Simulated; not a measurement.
## ESR parameters of MnSb2O6

Wanted: g, the zero-field splitting and the hyperfine couplings of MnSb2O6.

Main program and level: unnamed code; DFT, PBE+U, plane-wave PAW, PAW set soft_2, collinear spin, scalar-relativistic.

### Step 1. Starting point

Symmetry: P-31m, No. 162, trigonal system. The conventional cell has a = 5.206 Å, b = 5.206 Å, c = 4.663 Å, α = 90.00°, β = 90.00°, γ = 120.00°. Nearest to Sb lie 6 O at 2.00 Å. Nearest to Mn lie 6 O at 2.24 Å. Nearest to O lie 2 Sb at 2.00 Å and 1 Mn at 2.24 Å. Farther neighbours and most contacts between anions are not listed.

The structure is an entry of the Crystallography Open Database.

The primitive cell that is run holds one Mn ion, whose images are parallel to it.

### Step 2. Spin density and spin-orbit coupling

One collinear run gives the spin density, also at the nuclei; a second pass then couples the two spin channels by spin-orbit coupling for several directions of the moment, which gives orbital moments and direction energies. U = 4 eV on Mn is meant to offset the tendency of semilocal functionals to spread the spin.

input.yaml reads:

```yaml
crystal:
  lattice:
    - [5.20649, 0.0, 0.0]
    - [-2.603245, 4.5089526045, 0.0]
    - [0.0, 0.0, 4.66276]
  atoms:
    - { symbol: Sb, position: [0.6666666667, 0.3333333333, 0.5] }
    - { symbol: Sb, position: [0.3333333333, 0.6666666667, 0.5] }
    - { symbol: Mn, position: [0.0, 0.0, 0.0], spin: 5.0 }
    - { symbol: O, position: [0.3565, 0.3565, 0.7323] }
    - { symbol: O, position: [0.6435, 0.0, 0.7323] }
    - { symbol: O, position: [0.0, 0.6435, 0.7323] }
    - { symbol: O, position: [0.6435, 0.6435, 0.2677] }
    - { symbol: O, position: [0.0, 0.3565, 0.2677] }
    - { symbol: O, position: [0.3565, 0.0, 0.2677] }
magnetization:
  spin_polarized: true
kpoints:
  mp_grid: { grid: [4, 4, 4] }
scf:
  lower_state_search: "off"
  occupations: { method: fermi_dirac, width: 0.01 }
hamiltonian:
  xc: pbe
  hubbard: [{ species: Mn, l: d, u_eff: 4 }]
output:
  efg:
    contact_densities: true
    quadrupole_moments_barn: { Sb: -0.543, Mn: 0.33, O: -0.02558 }
  forces: true
  eigenstates:
    nscf_kmesh: { grid: [4, 4, 4] }
    top_band: c57
    magnetocrystalline_anisotropy:
      directions:
# [... lines on directions and stored grids left out ...]
```

Launch:

```console
dft run input.yaml --threads 2 --pin off --max-ram 5120MiB --backend cpu --events-out ev --progress --plain --runs-dir out
```

Numbers of over 12 decimals in the logs are rounded to 6 here.

Log:

```text
[...]
Sb: output.efg is read without spin–orbit coupling, which moves field gradients at and beside such atoms by some per cent and up to a factor of two; PAW files take it under magnetization.noncollinear and magnetization.spin_orbit
Engine: dft, aarch64-unknown-linux-gnu
Pseudopotentials: kind: paw
Pseudopotential: Sb, paw, valence charge 15, recommended cutoff 420 eV (normal), Sb.paw
Pseudopotential: Mn, paw, valence charge 15, recommended cutoff 420 eV (normal), Mn.paw
Pseudopotential: O, paw, valence charge 6, recommended cutoff 420 eV (normal), O.paw
Functional definition: PBE
  parameter kappa = 0.804
  parameter beta = 0.066725
  exchange = pbe_x(kappa = kappa, mu = beta*pi^2/3)
  correlation = pbe_c(beta = beta)
Crystal: 9 atoms, lattice volume = 109.462 Å³
Basis set: ecut = 420 eV, 2121 PW (Γ), exchange–correlation on 72×72×64 points (8 copies of the dense FFT grid, shifted against one another)
Bands: 52, of which v1, the nominal top of the filled ones, is band 41 counted from 1 (40 counted from 0)
Symmetry: 12 space group operations
Space group: P-31m (ITA 162), of the structure as read, at distance tolerance 4.8e-5 Å
Magnetic group: BNS 162.73 (UNI 1303), of the structure as read, at distance tolerance 4.8e-5 Å
k-points: 13 of 64
Non-local potential: Sb, projectors of the file, l = 0: 2, l = 1: 2, l = 2: 2, l = 3: 2
Non-local potential: Mn, projectors of the file, l = 0: 3, l = 1: 2, l = 2: 3, l = 3: 1
Non-local potential: O, projectors of the file, l = 0: 2, l = 1: 2, l = 2: 1
PAW form: soft (Blöchl's): semilocal exchange-correlation on the pseudo side does not see the compensation charge
PAW one-centre angular grid: Sb, 590 points (default); XC on 64 Gauss nodes
PAW one-centre angular grid: Mn, 590 points (default); XC on 64 Gauss nodes
PAW one-centre angular grid: O, 110 points (default); XC on 64 Gauss nodes
Initial density: superposition of atomic densities (chi_scale 0.1, normalization cell, long waves kept (reshape's long-wave potential 0.06 eV rms))
Starting moments: Σ|m| = 5 μB on 1 of 9 sites
Initial wavefunctions: pseudopotential atomic-orbital guess
Functional: x = pbe(κ = 0.804, μ = 0.219515), c = pbe(β = 0.066725)
SCF iter   1: F=—  HF=-20273.829675 eV  |F-HF|=—  |Δ(HF+E_count)|=         —  Δρ=7.03e-2 (↑7.03e-2 ↓6.73e-2)  dr2=2.08e1  dr2_m=1.42e-1  M=5.000 μB ∫|m|=5.000 μB  β_m=0.30  ethr=3.10e-3  ⟨swp⟩=6.0  Hψ=5172  notcnv=0
preconditioner: auto → Resta (q_TF=auto, 2.595 Å⁻¹)  ε∞=3.5  [insulator: Δε(μ)=0.762 eV  Ē_g=19.263 eV  σ=0.010 eV  W_gap=1.00  n_scr=26 (ndim 8)  ℏωp=30.3 eV  f_vac=0.004  D(μ)=0.00/eV (n_scr^D=0)  ε∞_Penn≈3.5]
spin=Collinear: Resta preconditioning applied to the charge; magnetization (m = ρ↑ − ρ↓) channel mixes plain (no charge-response kernel on spin).
SCF iter   2: F=—  HF=-20269.953765 eV  |F-HF|=—  |Δ(HF+E_count)|=    3.88e0  Δρ=3.33e-2 (↑3.33e-2 ↓2.76e-2)  dr2=3.53e0  dr2_m=4.85e-2  M=5.000 μB ∫|m|=5.001 μB  β_m=0.30  ethr=3.10e-3  ⟨swp⟩=3.1  Hψ=2919  notcnv=0  defer=130
Mixer restart at iter 2: flushing history
spin-set hold released at iteration 2 (the charge has settled, or the pull on large starting moments outlasts its swing): the magnetisation degrees of freedom join the quasi-Newton model from the next iteration; the mixer history was flushed
SCF iter   3: F=—  HF=-20269.347823 eV  |F-HF|=—  |Δ(HF+E_count)|=   6.06e-1  Δρ=2.11e-2 (↑2.11e-2 ↓1.94e-2)  dr2=1.42e0  dr2_m=1.32e-2  M=5.000 μB ∫|m|=5.004 μB  β_m=0.55  ethr=3.10e-3  ⟨swp⟩=2.2  Hψ=1570  notcnv=0  defer=130
SCF iter   4: F=—  HF=-20269.049055 eV  |F-HF|=—  |Δ(HF+E_count)|=   2.99e-1  Δρ=5.01e-3 (↑4.90e-3 ↓5.01e-3)  dr2=7.48e-2  dr2_m=3.74e-4  M=5.000 μB ∫|m|=5.008 μB  β_m=0.64  ethr=1.75e-3  ⟨swp⟩=2.9  Hψ=2405  notcnv=0  defer=113
SCF iter   5: F=—  HF=-20269.066537 eV  |F-HF|=—  |Δ(HF+E_count)|=   1.75e-2  Δρ=1.85e-3 (↑1.85e-3 ↓1.26e-3)  dr2=7.22e-3  dr2_m=3.31e-4  M=5.000 μB ∫|m|=5.009 μB  β_m=0.82  ethr=9.23e-5  ⟨swp⟩=2.6  Hψ=2335  notcnv=0  defer=113
SCF iter   6: F=—  HF=-20269.071422 eV  |F-HF|=—  |Δ(HF+E_count)|=   4.89e-3  Δρ=1.14e-3 (↑1.14e-3 ↓7.11e-4)  dr2=2.10e-3  dr2_m=1.38e-4  M=5.000 μB ∫|m|=5.009 μB  β_m=0.67  ethr=8.91e-6  ⟨swp⟩=3.0  Hψ=2650  notcnv=0  defer=113
SCF iter   7: F=—  HF=-20269.070926 eV  |F-HF|=—  |Δ(HF+E_count)|=   4.96e-4  Δρ=1.95e-4 (↑1.95e-4 ↓1.59e-4)  dr2=8.93e-5  dr2_m=7.19e-6  M=5.000 μB ∫|m|=5.009 μB  β_m=0.83  ethr=2.59e-6  ⟨swp⟩=2.0  Hψ=2475  notcnv=0  defer=113
SCF iter   8: F=—  HF=-20269.071138 eV  |F-HF|=—  |Δ(HF+E_count)|=   2.11e-4  Δρ=4.36e-5 (↑3.50e-5 ↓4.36e-5)  dr2=7.39e-6  dr2_m=9.13e-8  M=5.000 μB ∫|m|=5.009 μB  β_m=0.88  ethr=1.10e-7  ⟨swp⟩=2.0  Hψ=2527  notcnv=0  defer=113
SCF iter   9: F=—  HF=-20269.071147 eV  |F-HF|=—  |Δ(HF+E_count)|=   9.60e-6  Δρ=2.08e-5 (↑2.08e-5 ↓9.23e-6)  dr2=4.21e-7  dr2_m=1.33e-7  M=5.000 μB ∫|m|=5.009 μB  β_m=0.94  ethr=9.13e-9  ⟨swp⟩=2.0  Hψ=2268  notcnv=0  defer=113
SCF iter  10: F=-20269.071148 eV  HF=-20269.071148 eV  |F-HF|=2.25e-8  |Δ(HF+E_count)|=   7.86e-7  Δρ=2.80e-6 (↑2.80e-6 ↓2.60e-6)  dr2=1.84e-8  dr2_m=3.13e-9  M=5.000 μB ∫|m|=5.009 μB  ethr=1.23e-10  ⟨swp⟩=16.7  Hψ=10272  notcnv=0
SCF 1 converged in 10 iterations: F = -20269.071148 eV  dr2 = 1.84e-8
  greatest PAW one-centre occupation: 1.004 electrons in one spin orbital (limit 2), on the Mn atom at site 2 (counted from 0), in its partial waves of l = 1
NSCF: frozen V_eff on 13 k-points
Magnetocrystalline anisotropy: 0 of 13 k-points coupled
Magnetocrystalline anisotropy: 13 of 13 k-points coupled
SCF converged after 10 iterations
Magnetization: 5.0000 μB (43.0000 up, 38.0000 down)
Absolute magnetization: 5.0091 μB (∫|ρ↑−ρ↓|, with the PAW one-centre terms)
Spin contamination: 0.0060 ħ² per cell (⟨S²⟩ above its minimum at these occupations)
Per-site moments (μB) at R_I (Å): [(0.00603737, 0.824009), (0.00603737, 0.824009), (4.329266, 0.922674), (0.017073, 0.824009), (0.017073, 0.824009), (0.017073, 0.824009), (0.017073, 0.824009), (0.017073, 0.824009), (0.017073, 0.824009)]
Free energy (F): -20269.071148 eV
Harris-Foulkes:  -20269.071148 eV  (|F-HF|=2.25e-8)
Internal energy: -20269.071148 eV  (E = F + TS)
E sigma→0 (E₀):  -20269.071148 eV
Fermi energy:    9.759031 eV
[...]
--- Forces (eV/Å), atoms counted from 1 ---
  atom   1  Sb    -0.00000000    -0.00000000    -0.00000000
  atom   2  Sb    -0.00000000     0.00000000     0.00000000
  atom   3  Mn     0.00000000     0.00000000    -0.00000000
  atom   4  O     -0.03424363    -0.05931170     0.18590927
  atom   5  O      0.06848725     0.00000000     0.18590927
  atom   6  O     -0.03424363     0.05931170     0.18590927
  atom   7  O      0.03424363     0.05931170    -0.18590927
  atom   8  O      0.03424363    -0.05931170    -0.18590927
  atom   9  O     -0.06848725    -0.00000000    -0.18590927
  max |Σ_I F_I| component: 1.67e-16 eV/Å
--- PAW observables at the nuclei: V_zz in 10²¹ V/m², potentials from the cell's mean, atoms counted from 1 ---
  atom   1  Sb V_zz =    +5.584702   η = 0.0000   by run symmetry: allowed   C_q = -73.3254 MHz
            electrostatic potential = -8408.344856 V   contact ρ = 1349947.762292 e/Å³   contact ρ_s (e/Å³): all electrons +2.351465, valence +2.305046
  atom   2  Sb V_zz =    +5.584702   η = 0.0000   by run symmetry: allowed   C_q = -73.3254 MHz
            electrostatic potential = -8408.344856 V   contact ρ = 1349947.762292 e/Å³   contact ρ_s (e/Å³): all electrons +2.351465, valence +2.305046
  atom   3  Mn V_zz =    -0.154252   η = 0.0000   by run symmetry: allowed   C_q = -1.2308 MHz
            electrostatic potential = -3030.704543 V   contact ρ = 87775.459914 e/Å³   contact ρ_s (e/Å³): all electrons -4.734145, valence +5.101686
[...]
atom   7  O  V_zz =   -10.780373   η = 0.3968   by run symmetry: allowed   C_q = +6.6679 MHz
            electrostatic potential = -625.564208 V   contact ρ = 2158.265830 e/Å³   contact ρ_s (e/Å³): all electrons +0.466339, valence +0.479361
  atom   8  O  V_zz =   -10.780373   η = 0.3968   by run symmetry: allowed   C_q = +6.6679 MHz
            electrostatic potential = -625.564208 V   contact ρ = 2158.265830 e/Å³   contact ρ_s (e/Å³): all electrons +0.466339, valence +0.479361
  atom   9  O  V_zz =   -10.780373   η = 0.3968   by run symmetry: allowed   C_q = +6.6679 MHz
            electrostatic potential = -625.564208 V   contact ρ = 2158.265830 e/Å³   contact ρ_s (e/Å³): all electrons +0.466339, valence +0.479361
--- Band table (eV; the first three rows and the last of 26) ---
[...]
Occupation matrices written to <dir>
```

Elapsed: 82 s, on 2 threads of Arm Neoverse V2, shared host; peak memory 0.59 GiB.

The cell carries 5.00 μB, S = 5/2 on each ion. Mn (atom 3) has 6 O at 2.24 Å round it and 4.33 μB in its sphere.

From the anisotropy table, summed over the spheres:

```
direction  energy (meV)  orbital moment (μB)  on atom 3 (μB)
  [1 0 0]        0.0000              -0.0012         -0.0004
  [0 1 0]        0.0000              -0.0012         -0.0004
  [0 0 1]        0.0361              -0.0017         -0.0006
  [1 1 0]        0.0000              -0.0012         -0.0004
  [1 0 1]        0.0182              -0.0015         -0.0005
  [0 1 1]        0.0181              -0.0015         -0.0005
  [1 1 1]        0.0121              -0.0014         -0.0005
```

With g(n) = 2.0023 + L(n)/S, L and S summed over the cell's ions (S = 5/2), fitted to a symmetric tensor and averaged over the point group, the principal values are:

| g | axis x | axis y | axis z |
| --- | --- | --- | --- |
| 2.0016 | 0.00 | 0.00 | 1.00 |
| 2.0018 | 0.00 | 1.00 | 0.00 |
| 2.0018 | 1.00 | 0.00 | 0.00 |

The direction energies per ion, fitted to a tensor and divided by S(S − 1/2), give D = +0.0583 cm⁻¹ (+1.75 GHz).

Isotropic hyperfine couplings from the spin density at the nuclei:

```csv
atom,nucleus,atoms with this value,A_iso (MHz)
3,⁵⁵Mn,1,-154.9
1,¹²¹Sb,2,74.9
4,¹⁷O,6,-8.4
```

The ion's own value rests on core polarisation and comes out too small in this program at this level.

### Step 3. Cost against result

No level is known beforehand to be right for these quantities, so U and numerical settings are varied.

Times are on 2 threads of Arm Neoverse V2, shared host.

| run | mesh | time | moment (μB) | g₁ | g₂ | g₃ | D (MHz) | A_iso ⁵⁵Mn (MHz) | A_iso ¹²¹Sb (MHz) |
| --- | --- | --- | --- | --- | --- | --- | --- | --- | --- |
| PBE+U Mn 4 eV | 4×4×4 | 82 s | 5.00 | 2.0016 | 2.0018 | 2.0018 | 1748 | -154.9 | 74.9 |
| PBE | 4×4×4 | 83 s | 5.00 | 2.0016 | 2.0021 | 2.0021 | 2533 | -153.0 | 128.9 |
| PBE+U Mn 2 eV | 4×4×4 | 87 s | 5.00 | 2.0016 | 2.0019 | 2.0020 | 2078 | -154.4 | 94.5 |
| PBE+U Mn 4 eV, smearing 0.05 eV | 4×4×4 | 89 s | 5.00 | 2.0016 | 2.0018 | 2.0018 | 1748 | -154.9 | 74.9 |

### Step 4. Outcome

```json
{
  "spin": "S = 5/2 on Mn (as for Mn²⁺ high-spin d⁵), 6 O at 2.24 Å",
  "g": "⊥ 2.0018, ∥ 2.0016",
  "D": "+0.0583 cm⁻¹ (+1.75 GHz)",
  "A_iso on Mn, atom 3": "-154.9 MHz (⁵⁵Mn)",
  "A_iso on Sb, atom 1": "74.9 MHz (¹²¹Sb), unsettled: 74.9 to 128.9 over the runs",
  "A_iso on O, atom 4": "-8.4 MHz (¹⁷O)"
}
```

**Reading.** As a paramagnet of local spins, MnSb2O6 has S = 5/2 on each ion and g = ⊥ 2.0018, ∥ 2.0016, with D = +0.0583 cm⁻¹ (+1.75 GHz) (PBE+U Mn 4 eV); the run puts the contact coupling on Mn at -155 MHz. The shift from the free-electron value is small, as for a half-filled shell without orbital momentum. D > 0: the spin prefers the plane across the main axis. The mean g shift is -0.000 at U = 0 eV, -0.000 at U = 2 eV and -0.001 at U = 4 eV. The run with smearing 0.05 eV moves g by less than 0.0001. Over the levels the principal g values move by up to 0.0002. Over the levels whose D holds up it spans +0.0583 cm⁻¹ (+1.75 GHz) to +0.0845 cm⁻¹ (+2.53 GHz). Orbital moments are counted in the atomic spheres alone. The contact coupling of a d ion comes from core polarisation, which the runs underestimate, at times by more than half, by the functional and perhaps by the program's treatment of the core; the orbital part of the hyperfine coupling isn't included. Contact couplings are scalar-relativistic, without spin-orbit terms, which matters on the heavy nuclei. The parallel pattern is a device, not a claim about the crystal's order. In it the couplings also hold the fields sent by neighbouring ions, which cancel in part in other patterns, so they aren't those of a dilute ion. In a concentrated magnet the direction energies also hold anisotropic exchange, and the dipolar anisotropy, which can be as large as this, is left out, so the crystal's easy axis can differ.

[Logs are printed without paths, hosts, clocks, repeated set-up lines and the standing remarks that a program may print on its own settings, such as how far it seeks lower states.]

[Hosts, paths, dates, database ids (printed as entryN), source tags and the programs' standing remarks are cut or masked in the printed files.]

[A later check with an all-electron program, on Mn²⁺ in one crystal, gave about the same coupling, so for Mn the shortfall against experiment is probably not the program's treatment of the core; other ions were not checked so.]
